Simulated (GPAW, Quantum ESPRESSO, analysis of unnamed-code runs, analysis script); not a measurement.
# AlP (F-43m):Ge_Al, transition levels from a 54-atom cell (Quantum ESPRESSO)

At which Fermi levels does Ge_Al in AlP (F-43m) change its charge? Model: a cell of 54 host atoms with 1 Al taken out and 1 Ge put in.

Main program and level: Quantum ESPRESSO 7.5; Quantum ESPRESSO plane-wave DFT, PBEsol, GBRV 1.5 PBEsol potentials.

### 1. The starting structure

The cell holds 54 atoms: 26 Al, 27 P and 1 Ge. Cell: a = 11.598 Å, b = 11.598 Å, c = 11.598 Å, α = 60.0°, β = 60.0°, γ = 60.0°. It derives from AlP (space group F-43m). Nearest the centre at fractional (0.333, 0.667, 0.667): Ge35 at 0.00 Å, P30 at 2.37 Å, P34 at 2.37 Å, P18 at 2.37 Å, P36 at 2.37 Å, Al47 at 3.87 Å, Al51 at 3.87 Å, Al53 at 3.87 Å.

Structure file:

```xyz
54
Lattice="0.0000 8.2014 8.2014 8.2014 0.0000 8.2014 8.2014 8.2014 0.0000" Properties=species:S:1:pos:R:3 pbc="T T T"
Al    0.0000    0.0000    0.0000
P     1.3669    1.3669    1.3669
Al    2.7338    2.7338    0.0000
P     4.1007    4.1007    1.3669
Al    5.4676    5.4676    0.0000
P     6.8345    6.8345    1.3669
Al    2.7338    0.0000    2.7338
P     4.1007    1.3669    4.1007
Al    5.4676    2.7338    2.7338
P     6.8345    4.1007    4.1007
Al    8.2014    5.4676    2.7338
P     9.5683    6.8345    4.1007
Al    5.4676    0.0000    5.4676
P     6.8345    1.3669    6.8345
Al    8.2014    2.7338    5.4676
P     9.5683    4.1007    6.8345
Al   10.9352    5.4676    5.4676
P    12.3020    6.8345    6.8345
Al    0.0000    2.7338    2.7338
P     1.3669    4.1007    4.1007
Al    2.7338    5.4676    2.7338
P     4.1007    6.8345    4.1007
Al    5.4676    8.2014    2.7338
P     6.8345    9.5683    4.1007
Al    2.7338    2.7338    5.4676
P     4.1007    4.1007    6.8345
Al    5.4676    5.4676    5.4676
P     6.8345    6.8345    6.8345
Al    8.2014    8.2014    5.4676
P     9.5683    9.5683    6.8345
Al    5.4676    2.7338    8.2014
P     6.8345    4.1007    9.5683
Al    8.2014    5.4676    8.2014
P     9.5683    6.8345    9.5683
Ge   10.9352    8.2014    8.2014
P    12.3020    9.5683    9.5683
Al    0.0000    5.4676    5.4676
P     1.3669    6.8345    6.8345
Al    2.7338    8.2014    5.4676
P     4.1007    9.5683    6.8345
Al    5.4676   10.9352    5.4676
P     6.8345   12.3020    6.8345
Al    2.7338    5.4676    8.2014
P     4.1007    6.8345    9.5683
Al    5.4676    8.2014    8.2014
P     6.8345    9.5683    9.5683
Al    8.2014   10.9352    8.2014
P     9.5683   12.3020    9.5683
Al    5.4676    5.4676   10.9352
P     6.8345    6.8345   12.3020
Al    8.2014    8.2014   10.9352
P     9.5683    9.5683   12.3020
Al   10.9352   10.9352   10.9352
P    12.3020   12.3020   12.3020
```

The host's dielectric constants go in as inputs: 8.58 for the electrons alone, 10.80 with the ions, from a response run on this crystal (DFPT, PBEsol, ph.x of Quantum ESPRESSO) at that run's own cell.

The cell's shortest repeat is 11.6 Å.

### 2. Quantum ESPRESSO: the charge states

Each charge needs its own total energy at its own relaxed structure. The first state starts from small random displacements of the atoms near the defect, and the others from the structure of a charge already relaxed. A uniform background keeps charged cells neutral.

Method: Quantum ESPRESSO plane-wave DFT, PBEsol, GBRV 1.5 PBEsol potentials. One state in full; the table below says how the others differ.

Input file pw.in:

```
&CONTROL
  calculation = 'relax'
  prefix = 'pwscf'
  outdir = './tmp'
  pseudo_dir = './pseudo'
  tprnfor = .true.
  disk_io = 'low'
  nstep = 70
  forc_conv_thr = 0.00097
  etot_conv_thr = 0.0001
/
&SYSTEM
  ibrav = 0
  nat = 54
  ntyp = 3
  ecutwfc = 40
  ecutrho = 324
  nbnd = 117
  occupations = 'fixed'
  tot_charge = 1
  nosym = .true.
/
&ELECTRONS
  conv_thr = 5d-08
  electron_maxstep = 100
  mixing_beta = 0.5
/
&IONS
  ion_dynamics = 'bfgs'
/
ATOMIC_SPECIES
Al    26.9815 al_pbesol_v1.uspp.F.UPF
P     30.9738 p_pbesol_v1.5.uspp.F.UPF
Ge    72.6300 ge_pbesol_v1.4.uspp.F.UPF
CELL_PARAMETERS angstrom
   0.0000000000    8.2013631476    8.2013631476
   8.2013631476    0.0000000000    8.2013631476
   8.2013631476    8.2013631476    0.0000000000
ATOMIC_POSITIONS crystal
Al     0.0000000000    0.0000000000    0.0000000000
P      0.0833333334    0.0833333334    0.0833333334
[... 14 atom lines left out ...]
Al     0.0000000000    0.6666666667    0.6666666667
P      0.0795700087    0.7521402304    0.7478868698
[... 4 atom lines left out ...]
Al     0.3333333333    0.0000000000    0.6666666667
[... 5 atom lines left out ...]
Al     0.3333333333    0.3333333333    0.6666666667
P      0.4216801486    0.4134876898    0.7494322419
[... 2 atom lines left out ...]
Al     0.3333333333    0.6666666667    0.3333333333
P      0.4188414417    0.7532268924    0.4158940972
Ge     0.3381750364    0.6660432316    0.6660475393
P      0.4182519334    0.7521058798    0.7447333297
[... 10 atom lines left out ...]
Al     0.6666666667    0.3333333333    0.6666666667
[... 3 atom lines left out ...]
Al     0.6666666667    0.6666666667    0.3333333333
[... 1 atom line left out ...]
Al     0.6666666667    0.6666666667    0.6666666667
P      0.7500000000    0.7500000000    0.7500000000
K_POINTS crystal
1
0.25 0.25 0.25 1.0
```

Input file pp_potential.in:

```
&INPUTPP
  prefix = 'pwscf'
  outdir = './tmp'
  filplot = 'potential.dat'
  plot_num = 11
/
&PLOT
  nfile = 1
  filepp(1) = 'potential.dat'
  iflag = 3
  output_format = 6
  fileout = 'potential.cube'
/
```

Command:

```bash
OMP_NUM_THREADS=1 mpirun -n 8 pw.x -in pw.in > pw.out
OMP_NUM_THREADS=1 mpirun -n 8 pp.x -in pp_potential.in > pp_potential.out
```

The program printed:

```text
[shortened: banners, details of potentials and solvers, and blank lines are left out]
     bravais-lattice index     =            0
     lattice parameter (alat)  =      21.9179  a.u.
     unit-cell volume          =    7445.3432 (a.u.)^3
     number of atoms/cell      =           54
     number of atomic types    =            3
     number of electrons       =       226.00
     number of Kohn-Sham states=          117
     kinetic-energy cutoff     =      40.0000  Ry
     charge density cutoff     =     324.0000  Ry
     scf convergence threshold =      5.0E-08
     mixing beta               =       0.5000
     number of iterations used =            8  plain     mixing
     energy convergence thresh.=      1.0E-04
     force convergence thresh. =      9.7E-04
     Exchange-correlation= SLA  PW   PSX  PSC
                           (   1   4  10   8   0   0   0)
     nstep                     =           70
     crystal axes: (cart. coord. in units of alat)
               a(1) = (   0.000000   0.707107   0.707107 )
               a(2) = (   0.707107   0.000000   0.707107 )
               a(3) = (   0.707107   0.707107   0.000000 )
     PseudoPot. # 1 for Al read from file:
     al_pbesol_v1.uspp.F.UPF
     Pseudo is Ultrasoft + core correction, Zval =  3.0
[...]
PseudoPot. # 2 for P  read from file:
     p_pbesol_v1.5.uspp.F.UPF
     Pseudo is Ultrasoft + core correction, Zval =  5.0
[...]
PseudoPot. # 3 for Ge read from file:
     ge_pbesol_v1.4.uspp.F.UPF
     Pseudo is Ultrasoft + core correction, Zval = 14.0
[...]
atomic species   valence    mass     pseudopotential
[...]
Total force =     0.004169     Total SCF correction =     0.000026
[...]
number of scf cycles    =   7
     number of bfgs steps    =   6
     energy             old  =    -806.6451877465 Ry
     energy             new  =    -806.6453123499 Ry
     CASE: energy            _new < energy            _old
     new trust radius        =       0.0034846709 bohr
[...]
ATOMIC_POSITIONS (crystal)
Al              -0.0004983822        0.0003241367        0.0004974619
[...]
Self-consistent Calculation
     iteration #  1     ecut=    40.00 Ry     beta= 0.50
     total energy              =    -806.64533442 Ry
     estimated scf accuracy    <       0.00000413 Ry
     iteration #  2     ecut=    40.00 Ry     beta= 0.50
[...]
total energy              =    -806.64533558 Ry
     estimated scf accuracy    <          2.8E-09 Ry
     iteration #  7     ecut=    40.00 Ry     beta= 0.50
[...]
k = 0.1768 0.1768 0.1768 ( 31782 PWs)   bands (ev):
   -19.5790 -19.5716 -19.5713 -19.5440 -19.5439  -6.8105  -6.1182  -5.7151
[...]
highest occupied, lowest unoccupied level (ev):     4.9756    6.5705
!    total energy              =    -806.64533558 Ry
     estimated scf accuracy    <          1.2E-10 Ry
[...]
convergence has been achieved in   7 iterations
     Forces acting on atoms (cartesian axes, Ry/au):
     atom    1 type  1   force =     0.00029200   -0.00028389    0.00016003
[...]
Total force =     0.003736     Total SCF correction =     0.000019
[...]
bfgs converged in   8 scf cycles and   7 bfgs steps
[...]
End of BFGS Geometry Optimization
     Final energy             =    -806.6453355835 Ry
[...]
ATOMIC_POSITIONS (crystal)
Al              -0.0004983822        0.0003241367        0.0004974619
[...]
JOB DONE.
```

It took 7.5 min on 8 MPI ranks of Arm Neoverse V1, shared host; peak memory 4 GiB; 60 min of CPU time.

The runs, on 8 MPI ranks of Arm Neoverse V1, shared host:

| charge | moment held (μB) | k-points | occupations | outcome | force calls | largest force component (eV/Å) | time |
| --- | --- | --- | --- | --- | --- | --- | --- |
| +1 | no spin | one point at (¼, ¼, ¼) | fixed | converged | 8 | 0.020 | 7.5 min |
| +1 | no spin | 2×2×2 shifted by half a step | fixed | converged | 1 | 0.080 | 3.1 min |
| 0 | 1 | one point at (¼, ¼, ¼) | fixed | converged | 11 | 0.022 | 18 min |
| 0 | 1 | 2×2×2 shifted by half a step | fixed | converged | 1 | 0.22 | 6.8 min |

### 3. Corrections and levels

A charged cell interacts with its periodic copies and the background. The energy of a point charge, screened by the host's static dielectric constant, removes the leading part. The potential at far atoms (Gaussian weight of 0.7 Å), less the host's and less the model's, gives a shift, which enters times the charge.

The host is the defect-free supercell at the same k-points; band edges come from the unit cell, dense mesh. Chemical potentials: Al (fcc), Ge (diamond) and P (black phosphorus), in the same program.

Quantum ESPRESSO, by state, in eV:

```csv
charge,moment (μB),"energy over the host, electrons at the valence top",point-charge term,shift at far sites,its spread,correction
+1,0,-2809.79,0.186,0.059,0.014,0.246
0,1,-2808.06,0.000,0.104,0.033,0.000
```

Potentials at atomic sites for charge +1, some of the atoms:

```
atom  distance from the model charge, at the starting site (Å)  potential less the host's (eV)  point-charge model (eV)
 P18                                                     2.343                          -0.259                   -0.210
 P36                                                     2.364                          -0.263                   -0.206
Al31                                                     3.879                           0.055                   -0.010
Al29                                                     3.882                           0.053                   -0.010
Al51                                                     3.887                           0.059                   -0.010
Al47                                                     3.889                           0.060                   -0.010
 P28                                                     4.537                           0.092                    0.028
 P16                                                     4.540                           0.093                    0.028
 P46                                                     4.543                           0.095                    0.028
 P22                                                     4.546                           0.094                    0.028
 Al7                                                     5.476                           0.148                    0.063
 Al3                                                     5.476                           0.148                    0.063
 P32                                                     5.955                           0.093                    0.052
 P20                                                     5.958                           0.088                    0.052
 Al9                                                     6.692                           0.134                    0.063
Al19                                                     6.695                           0.130                    0.063
 P10                                                     7.102                           0.141                    0.065
  P2                                                     7.102                           0.144                    0.077
```

Levels between the charges obtained, the lowest state of each, in eV from the valence top:

```
 level  corrected  uncorrected
(+1/0)      1.480        1.726
```

Limit set by the element alone; other compounds of these elements are not counted. Chemical potentials from the elements' reference states: Al 0.00 eV, P -1.14 eV, Ge 0.00 eV. Formation energies (Al-rich), with the Fermi level at the valence top and at the conduction bottom (gap 1.45 eV):

```csv
charge,at valence top (eV),at conduction bottom (eV),correction included (eV)
+1,0.38,1.83,0.25
0,1.86,1.86,0.00
```

```json
{"Fermi level (eV)": "0.00", "lowest formation energy (eV)": "0.38"}
{"Fermi level (eV)": "0.13", "lowest formation energy (eV)": "0.51"}
{"Fermi level (eV)": "0.26", "lowest formation energy (eV)": "0.64"}
{"Fermi level (eV)": "0.40", "lowest formation energy (eV)": "0.78"}
{"Fermi level (eV)": "0.53", "lowest formation energy (eV)": "0.91"}
{"Fermi level (eV)": "0.66", "lowest formation energy (eV)": "1.04"}
{"Fermi level (eV)": "0.79", "lowest formation energy (eV)": "1.17"}
{"Fermi level (eV)": "0.92", "lowest formation energy (eV)": "1.30"}
{"Fermi level (eV)": "1.05", "lowest formation energy (eV)": "1.44"}
{"Fermi level (eV)": "1.19", "lowest formation energy (eV)": "1.57"}
{"Fermi level (eV)": "1.32", "lowest formation energy (eV)": "1.70"}
{"Fermi level (eV)": "1.45", "lowest formation energy (eV)": "1.83"}
```

Limit set by the element alone; other compounds of these elements are not counted. Chemical potentials from the elements' reference states: P 0.00 eV, Al -1.14 eV, Ge 0.00 eV. Formation energy by charge state (P-rich; gap 1.45 eV):

```csv
charge,at valence top (eV),at conduction bottom (eV),correction included (eV)
+1,-0.76,0.69,0.25
0,0.72,0.72,0.00
```

(Fermi level (eV), lowest formation energy (eV)): (0.00, -0.76), (0.13, -0.63), (0.26, -0.50), (0.40, -0.37), (0.53, -0.23), (0.66, -0.10), (0.79, 0.03), (0.92, 0.16), (1.05, 0.29), (1.19, 0.42), (1.32, 0.56), (1.45, 0.69)

### 4. Outcome

```
gap of the host                                                                                            : 1.45 eV
formation energy at charge plus 1, Fermi level at the valence top, the exchanged atoms from their elements : 0.38 eV
```

What this shows: With Quantum ESPRESSO, Ge_Al has no stable level inside the gap between charges 0 and +1, with (+1/0) at 1.48 (just past the conduction bottom) eV from the valence top, in a gap of 1.45 eV (charges 0 to +1 were run). The largest correction, 0.246 eV at charge +1, is 0.186 eV from the point charge and 0.059 eV from the shift. Of the steps between neighbouring charges, (+1/0) (1.48 eV) lies outside the gap. Where such a step puts a carrier into a host band, it costs more at these k-points than at the band edge (no band-filling term is applied), and its value means little; where the carrier stays bound, the too small gap or a large relaxation puts the step outside. (+1/0) lies within 0.15 eV of a band edge, inside the error of the method. At the relaxations' single k-point the defect-free supercell missed the unit cell's energy by 0.09 eV an atom, so the energies were taken again on a 2×2×2 mesh, where forces reach 0.22 eV/Å: the structures are not quite minima there. Under P-rich conditions the lowest formation energy of the charges run is negative for Fermi levels from 0.00 to 0.76 eV. The foreign element is taken from its own standard phase; compounds that it forms with the host's elements would lower its chemical potential, for oxides and fluorides by several eV, and raise these energies as much. Keep in mind: PBEsol makes the gap too small and tends to spread out bound carriers; force components of up to 0.22 eV/Å remain in a run at the final settings.

[Logs are printed without paths, hosts, clocks, repeated set-up lines and the standing remarks that a program may print on its own settings, such as how far it seeks lower states.]

[Hosts, paths, dates, database ids (printed as entryN), source tags and the programs' standing remarks are cut or masked in the printed files.]

[Where a table of states has a column of steps, it counts the stored structures, which are thinned; the runs took as many ionic steps or more.]

[For some hosts the program warned that the k-mesh of the response run may be too coarse for force constants and the static dielectric constant; such warnings are not shown here.]
